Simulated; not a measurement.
# N_Al in AlN (P6_3mc), charge −1

How does the lattice of AlN (P6_3mc) respond to N_Al at charge −1, and which states lie at the filling edge? The model is a cell of 72 host atoms with 1 Al taken out and 1 N put in.

Method: plane-wave PAW DFT, r2SCAN and PBEsol; relaxation and single points of a defect supercell at fixed charge in a uniform background.

This is a report of a sequence of runs, with most program output left out.

### 1. Starting point

The cell holds 72 atoms: 35 Al and 37 N. Its edges and angles: a = 9.320 Å, b = 9.320 Å, c = 9.956 Å, α = 90.0°, β = 90.0°, γ = 120.0°. It derives from AlN (space group P6_3mc). Nearest the centre at fractional (0.444, 0.556, 0.500): N34 at 0.00 Å, N11 at 1.89 Å, N43 at 1.89 Å, N35 at 1.89 Å, N40 at 1.90 Å, Al9 at 3.07 Å, Al13 at 3.07 Å, Al41 at 3.07 Å. The cell carries charge −1.

Structure file:

The host's dielectric constants go in as inputs: (4.49, 4.49, 4.72) for the electrons alone, (8.15, 8.15, 9.65) with the ions, computed on the host (DFPT, PBEsol, on the r2SCAN cell), and a cell off the functional's own equilibrium shifts the ionic part.

The cell's shortest repeat is 9.3 Å.

Spin is on, and the cell's moment is fixed at 1 μB.

### 2. Relaxation, r2SCAN

Each atom starts 0.05 Å or so off its site in a random direction: a symmetric start keeps its symmetry, and would miss off-centre moves and Jahn–Teller distortions. Forces are taken at one point at (¼, ¼, ¼). The cell holds 1 electron more than the neutral one, with a uniform background that keeps it neutral on the whole. The electron count is odd, so at least one spin is unpaired; this run locks the moment at 1 μB.

qm1_M1.relax/input.yaml

```yaml
crystal:
  lattice:
    - [9.31956554, 9.0e-08, 0.0]
    - [-4.65978284, 8.07098046, 0.0]
    - [0.0, 0.0, 9.95647772]
  atoms:
    - { symbol: Al, position: [0.22222222, 0.11111111, 0.24960167] }
    - { symbol: Al, position: [0.11111111, 0.22222222, 0.49960167] }
    - { symbol: "N", position: [0.22222222, 0.11111111, 0.44039833] }
    - { symbol: "N", position: [0.11111111, 0.22222222, 0.19039833] }
    - { symbol: Al, position: [0.22222222, 0.11111111, 0.74960167] }
    - { symbol: Al, position: [0.11111111, 0.22222222, 0.99960167] }
    - { symbol: "N", position: [0.22222222, 0.11111111, 0.94039833] }
    - { symbol: "N", position: [0.11111111, 0.22222222, 0.69039833] }
    - { symbol: Al, position: [0.22222222, 0.44444444, 0.24960167] }
    - { symbol: Al, position: [0.11111111, 0.55555556, 0.49960167] }
    - { symbol: "N", position: [0.22222222, 0.44444444, 0.44039833] }
    - { symbol: "N", position: [0.11111111, 0.55555556, 0.19039833] }
    - { symbol: Al, position: [0.22222222, 0.44444444, 0.74960167] }
    - { symbol: Al, position: [0.11111111, 0.55555556, 0.99960167] }
    - { symbol: "N", position: [0.22222222, 0.44444444, 0.94039833] }
    - { symbol: "N", position: [0.11111111, 0.55555556, 0.69039833] }
    - { symbol: Al, position: [0.22222222, 0.77777778, 0.24960167] }
    - { symbol: Al, position: [0.11111111, 0.88888889, 0.49960167] }
    - { symbol: "N", position: [0.22222222, 0.77777778, 0.44039833] }
    - { symbol: "N", position: [0.11111111, 0.88888889, 0.19039833] }
    - { symbol: Al, position: [0.22222222, 0.77777778, 0.74960167] }
    - { symbol: Al, position: [0.11111111, 0.88888889, 0.99960167] }
    - { symbol: "N", position: [0.22222222, 0.77777778, 0.94039833] }
    - { symbol: "N", position: [0.11111111, 0.88888889, 0.69039833] }
    - { symbol: Al, position: [0.55555556, 0.11111111, 0.24960167] }
    - { symbol: Al, position: [0.44444444, 0.22222222, 0.49960167] }
    - { symbol: "N", position: [0.55555556, 0.11111111, 0.44039833] }
    - { symbol: "N", position: [0.44444444, 0.22222222, 0.19039833] }
    - { symbol: Al, position: [0.55555556, 0.11111111, 0.74960167] }
    - { symbol: Al, position: [0.44444444, 0.22222222, 0.99960167] }
    - { symbol: "N", position: [0.55555556, 0.11111111, 0.94039833] }
    - { symbol: "N", position: [0.44444444, 0.22222222, 0.69039833] }
    - { symbol: Al, position: [0.55555556, 0.44444444, 0.24960167] }
    - { symbol: "N", position: [0.44444444, 0.55555556, 0.49960167] }
    - { symbol: "N", position: [0.55555556, 0.44444444, 0.44039833] }
    - { symbol: "N", position: [0.44444444, 0.55555556, 0.19039833] }
    - { symbol: Al, position: [0.55555556, 0.44444444, 0.74960167] }
    - { symbol: Al, position: [0.44444444, 0.55555556, 0.99960167] }
    - { symbol: "N", position: [0.55555556, 0.44444444, 0.94039833] }
    - { symbol: "N", position: [0.44444444, 0.55555556, 0.69039833] }
    - { symbol: Al, position: [0.55555556, 0.77777778, 0.24960167] }
    - { symbol: Al, position: [0.44444444, 0.88888889, 0.49960167] }
    - { symbol: "N", position: [0.55555556, 0.77777778, 0.44039833] }
    - { symbol: "N", position: [0.44444444, 0.88888889, 0.19039833] }
    - { symbol: Al, position: [0.55555556, 0.77777778, 0.74960167] }
    - { symbol: Al, position: [0.44444444, 0.88888889, 0.99960167] }
    - { symbol: "N", position: [0.55555556, 0.77777778, 0.94039833] }
    - { symbol: "N", position: [0.44444444, 0.88888889, 0.69039833] }
    - { symbol: Al, position: [0.88888889, 0.11111111, 0.24960167] }
    - { symbol: Al, position: [0.77777778, 0.22222222, 0.49960167] }
    - { symbol: "N", position: [0.88888889, 0.11111111, 0.44039833] }
    - { symbol: "N", position: [0.77777778, 0.22222222, 0.19039833] }
    - { symbol: Al, position: [0.88888889, 0.11111111, 0.74960167] }
    - { symbol: Al, position: [0.77777778, 0.22222222, 0.99960167] }
    - { symbol: "N", position: [0.88888889, 0.11111111, 0.94039833] }
    - { symbol: "N", position: [0.77777778, 0.22222222, 0.69039833] }
    - { symbol: Al, position: [0.88888889, 0.44444444, 0.24960167] }
    - { symbol: Al, position: [0.77777778, 0.55555556, 0.49960167] }
    - { symbol: "N", position: [0.88888889, 0.44444444, 0.44039833] }
    - { symbol: "N", position: [0.77777778, 0.55555556, 0.19039833] }
    - { symbol: Al, position: [0.88888889, 0.44444444, 0.74960167] }
    - { symbol: Al, position: [0.77777778, 0.55555556, 0.99960167] }
    - { symbol: "N", position: [0.88888889, 0.44444444, 0.94039833] }
    - { symbol: "N", position: [0.77777778, 0.55555556, 0.69039833] }
    - { symbol: Al, position: [0.88888889, 0.77777778, 0.24960167] }
    - { symbol: Al, position: [0.77777778, 0.88888889, 0.49960167] }
    - { symbol: "N", position: [0.88888889, 0.77777778, 0.44039833] }
    - { symbol: "N", position: [0.77777778, 0.88888889, 0.19039833] }
    - { symbol: Al, position: [0.88888889, 0.77777778, 0.74960167] }
    - { symbol: Al, position: [0.77777778, 0.88888889, 0.99960167] }
    - { symbol: "N", position: [0.88888889, 0.77777778, 0.94039833] }
    - { symbol: "N", position: [0.77777778, 0.88888889, 0.69039833] }
  host:
    repeats: [3, 3, 2]
    atoms:
      - { symbol: Al, position: [0.66666667, 0.33333333, 0.49920333] }
      - { symbol: Al, position: [0.33333333, 0.66666667, 0.99920333] }
      - { symbol: "N", position: [0.66666667, 0.33333333, 0.88079667] }
      - { symbol: "N", position: [0.33333333, 0.66666667, 0.38079667] }
total_charge: -1
basis:
  ecutwfc: 500
  xc_grid: 2
hamiltonian:
  xc: r2scan
  pseudopotentials: { kind: paw, paw: { folder: soft_1 } }
kpoints:
  mp_grid: { grid: [1, 1, 1], shift: [0.25, 0.25, 0.25] }
magnetization:
  spin_polarized: true
  initial_magnetization: 1
  spin_locking: { lock_magnetization: hard }
scf:
  occupations: { method: fixed }
  max_iter: 60
output:
  forces: true
  charged_corrections:
    epsilon: [4.49, 4.49, 4.72]
    static_epsilon: [8.15, 8.15, 9.65]
    defect_position: [0.444444, 0.555556, 0.499602]
relax:
  f_tol: 0.02
  max_steps: 80
  random_displacement: { amplitude: 0.05, seed: 2385 }
checkpoint:
  write: "../qm1_M1.relax.run"
  compress: false
  write_wavefunctions: true
  write_every: 100000
```

The run is started by

```console
$ dft run input.yaml --threads 4 --pin off --max-ram 7536MiB --backend cpu --events-out ev --progress --plain --runs-dir out
```

Run time: 12 min. Hardware: 4 threads of Intel Xeon Platinum 8259CL at 2.50GHz (Skylake/Cascade Lake), shared host; peak memory 2.7 GiB.

Relaxation path:

```tsv
step	energy less that of the first step (eV)	largest force component (eV/Å)
1	0.0000	3.6073
2	-2.2836	2.0355
3	-3.2224	0.4829
4	-3.2854	0.6125
5	-3.3434	0.8274
6	-3.5774	0.6374
7	-3.4218	3.5578
8	-3.7375	0.9043
9	-3.8397	0.2321
10	-3.8532	0.5998
11	-3.8903	0.2238
12	-3.9078	0.5463
13	-3.9283	0.2636
14	-3.9137	0.3961
15	-3.9333	0.1667
16	-3.9332	0.1650
17	-3.9381	0.0567
18	-3.9386	0.0332
19	-3.9380	0.0481
20	-3.9389	0.0214
21	-3.9389	0.0163
```

Relaxation steps 7, 14, 16, 19 were tried and not accepted.

The atoms that moved most (Å, from the sites as typed, ahead of the random displacement, the mean shift of all atoms taken out):

```tsv
atom	dx	dy	dz	length
N34	0.440	-0.578	-0.017	0.727
N40	0.009	0.014	0.416	0.416
N11	-0.139	-0.086	-0.110	0.197
N43	0.000	0.171	-0.072	0.185
Al33	-0.032	0.032	-0.165	0.171
Al38	-0.016	0.024	-0.143	0.146
Al26	-0.015	-0.088	0.037	0.097
N36	-0.015	0.020	-0.079	0.083
```

The largest force component ends at 0.0163 eV/Å, within the tolerance of 0.02 eV/Å. The energy fell by 3.94 eV, counted from the randomly displaced start.

Neighbours of N34 at the end:

```tsv
atom	distance (Å)
N35	1.304
N11	2.274
N40	2.444
Al26	2.460
N43	2.660
Al58	2.778
Al37	2.808
Al33	2.865
Al2	2.882
```

Among the atoms that came to bonding distance: N35–N34 1.30 Å (from 1.89).

### 3. Single point

The relaxed structure is kept and the sampling changed to a 2×2×2 shifted mesh. This run also reports how far each state near the gap is spread, and the spin density at the nuclei.

The sampling is now a 2×2×2 shifted mesh.

qm1_M1.point/input.yaml

```yaml
crystal:
  checkpoint: "../qm1_M1.relax.run"
  host: checkpoint
total_charge: -1
basis:
  ecutwfc: 500
  xc_grid: 2
hamiltonian:
  xc: r2scan
  pseudopotentials: { kind: paw, paw: { folder: soft_1 } }
kpoints:
  mp_grid: { grid: [2, 2, 2], shift: [0.5, 0.5, 0.5] }
magnetization:
  spin_polarized: true
  initial_magnetization: 1
  spin_locking: { lock_magnetization: hard }
scf:
  occupations: { method: fermi_dirac, width: 0.01 }
  max_iter: 60
output:
  forces: true
  eigenvalues: true
  charged_corrections:
    epsilon: [4.49, 4.49, 4.72]
    static_epsilon: [8.15, 8.15, 9.65]
    defect_position: [0.444444, 0.555556, 0.499602]
  eigenstates: { localisation: true }
  populations: true
  efg: {}
  band_densities: [{ bands: [v1, v1] }, { bands: [c1, c1] }]
  write_density: true
  write_potential: true
  volumetric_format: npy
checkpoint:
  read: "../qm1_M1.relax.run"
  write: "../qm1_M1.point.run"
  compress: false
  write_wavefunctions: false
  write_every: 100000
```

Run time: 4 min. Hardware: 4 threads; peak memory 4.6 GiB; 15 min of CPU time.

Under r2SCAN at a 2×2×2 shifted mesh the largest force component on this structure is 0.10 eV/Å, so it isn't at rest in these settings.

From eigenstates.tsv, first k-point; energies on the run's zero. The participation number counts the atoms that a state is spread over, of 72; bands count from 0.

```tsv
spin	band	energy (eV)	occupation	participation	largest share on	share
down	139	6.454	1.00	32.8	N43	0.10
down	140	6.518	1.00	18.4	N43	0.18
down	141	6.599	1.00	13.4	N43	0.23
down	142	6.989	1.00	7.1	N11	0.33
down	143	7.671	1.00	3.2	N43	0.54
down	144	7.941	1.00	5.8	N40	0.34
down	145	9.935	0.00	3.7	N34	0.48
down	146	10.203	0.00	3.1	N34	0.54
down	147	12.756	0.00	63.4	Al58	0.03
down	148	12.860	0.00	66.4	Al33	0.02
down	149	12.907	0.00	64.0	N7	0.03
up	140	6.499	1.00	25.7	N43	0.13
up	141	6.574	1.00	16.0	N43	0.20
up	142	6.967	1.00	9.5	N11	0.25
up	143	7.173	1.00	7.2	N43	0.26
up	144	7.932	1.00	5.6	N40	0.35
up	145	8.288	1.00	4.8	N43	0.32
up	146	9.412	0.00	4.5	N34	0.40
up	147	12.746	0.00	63.5	Al58	0.03
up	148	12.844	0.00	66.2	Al58	0.02
up	149	12.902	0.00	64.1	N7	0.03
up	150	12.992	0.00	62.7	Al22	0.03
```

Under r2SCAN at the first k-point of a 2×2×2 shifted mesh, the highest filled state is spin up, spread over 5 of 72 atoms, and the lowest empty one, 1.12 eV above it, is spin up, spread over 5 of 72 atoms.

Löwdin populations of the atoms near the centre, and their excess over far atoms of the same element, which can also hold differences between inequivalent host sites (the log counts sites from 0):

```tsv
atom	distance from the centre (Å)	electrons	excess
N34	0.72	5.013	-1.064
N35	1.90	5.523	-0.554
N11	2.08	5.955	-0.123
N43	2.08	6.076	-0.002
N40	2.32	6.035	-0.042
Al41	3.05	1.880	0.010
Al10	3.07	1.871	0.001
Al42	3.07	1.878	0.007
```

The largest moments in the atoms' spheres: N34 0.38, N11 -0.07, N35 0.07, N43 0.06, N27 0.01, N40 -0.01 μB.

Contact couplings A = (2/3) μ0 ge μB gN μN ρs / (2S h), for each element's most abundant magnetic isotope:

```tsv
atom	isotope	distance from the centre (Å)	contact spin density (e/Å³)	A (MHz)
Al26	27Al	3.17	0.324	56.0
N34	14N	0.72	0.637	30.5
Al33	27Al	3.18	0.158	27.2
Al58	27Al	3.14	0.134	23.1
N43	14N	2.08	0.345	16.5
N11	14N	2.08	-0.183	-8.8
Al2	27Al	3.08	0.0368	6.4
Al9	27Al	3.09	0.0273	4.7
Al66	27Al	3.09	-0.0252	-4.3
N27	14N	4.75	0.0868	4.2
```

Spin density in the bc plane at fractional x = 0.444, through the centre, with atoms of Al and N within 0.45 Å of it.

Ten even steps from '_' (-0.21 × 1e-1 e/Å³) to '@' (8.34 × 1e-1 e/Å³), each cell a mean:
```
____________________________________________________
____________________________________________________
____________________________________________________
____________________________________________________
____________________________________________________
____________________________________________________
____________________________________________________
____________________________________________________
____________________________________________________
____________________________________________________
____________________..----__________________________
____________________::@@%%--::______________________
______________________----##--______________________
________________________..::..______________________
____________________________________________________
____________________________________________________
____________________________________________________
____________________________________________________
____________________________________________________
____________________________________________________
____________________________________________________
____________________________________________________
____________________________________________________
____________________________________________________
```
Columns run along b (9.3 Å), rows up along c (10.0 Å). Atoms in or near the plane, at fractional coordinates: Al at (0.21, 0.50), N at (0.22, 0.19), Al at (0.22, 0.00), N at (0.22, 0.69), N at (0.48, 0.50), N at (0.56, 0.18), Al at (0.56, 0.99), N at (0.56, 0.73), Al at (0.89, 0.50), N at (0.89, 0.19), Al at (0.89, 0.00), N at (0.89, 0.69).

Valence density in the bc plane at fractional x = 0.444, through the centre, with atoms of Al and N within 0.45 Å of it. It is the smooth field of the valence electrons, not physical close to the nuclei.

Ten even steps from '0' (0.0 e/Å³) to '9' (3.6 e/Å³), each cell a mean:
```
11100000011100000011100000
11100000011000000011000000
00000000000000000000000000
00000000000000000000000000
00000000000012321000000000
00001331000025873100012321
00014885100026984100027862
00014995100013442000038972
00002552100000100000014541
00000111000000000000001110
00000000000254100000000000
00000000002699300000000000
11100000012576200000000000
11100000011221000000000000
00000000000000000000000000
00000000000000000000000000
00000000000000000000000000
00001331000001221000012321
00014885100014773100026862
00014995100026994100038972
00002552100013652000014641
00000111000001210000001110
00000000000000000000000000
00000000000000000000000000
```
Columns run along b (9.3 Å), rows up along c (10.0 Å). Atoms in or near the plane, at fractional coordinates: Al at (0.21, 0.50), N at (0.22, 0.19), Al at (0.22, 0.00), N at (0.22, 0.69), N at (0.48, 0.50), N at (0.56, 0.18), Al at (0.56, 0.99), N at (0.56, 0.73), Al at (0.89, 0.50), N at (0.89, 0.19), Al at (0.89, 0.00), N at (0.89, 0.69).

Electrostatic potential energy in the bc plane at fractional x = 0.444, through the centre, with atoms of Al and N within 0.45 Å of it. With pseudopotentials it is smooth inside the atoms' cores, unlike the true potential.

Ten even steps from '0' (-38 eV) to '9' (14 eV), each cell a mean:
```
88876886788867996788867876
89886556889876666889876567
99998888899987778899988888
88889999888899899988899999
87789999877888678877889998
76788668876773016876787678
77785104877772005877872027
88884003888886458988861017
99987447899999999999985358
99887667899999999999987678
89876766788645899999866667
88867996687100699999769976
88866886787201699999868976
89886556888767999999876667
99988888888899999999988888
88889999988899999998999999
87789999887889999877889998
76688668876788778866787678
77785104776774126877872027
88884003887872005888861017
99987447888885237999985358
99987667889988778999887678
89876666789876666899866766
88866997689866986788768985
```
Columns run along b (9.3 Å; values clipped at the 3rd and 97th percentile), rows up along c (10.0 Å). Atoms in or near the plane, at fractional coordinates: Al at (0.21, 0.50), N at (0.22, 0.19), Al at (0.22, 0.00), N at (0.22, 0.69), N at (0.48, 0.50), N at (0.56, 0.18), Al at (0.56, 0.99), N at (0.56, 0.73), Al at (0.89, 0.50), N at (0.89, 0.19), Al at (0.89, 0.00), N at (0.89, 0.69).

(Continued in part 2 of 2.)

[Logs are printed without paths, hosts, clocks, repeated set-up lines and the standing remarks that a program may print on its own settings, such as how far it seeks lower states.]

[Hosts, paths, dates, database ids (printed as entryN), source tags and the programs' standing remarks are cut or masked in the printed files.]

[A defect's name tells the site on which it was built; relaxed atoms can leave that site.]

[For some hosts the program warned that the k-mesh of the response run may be too coarse for force constants and the static dielectric constant; such warnings are not shown here.]
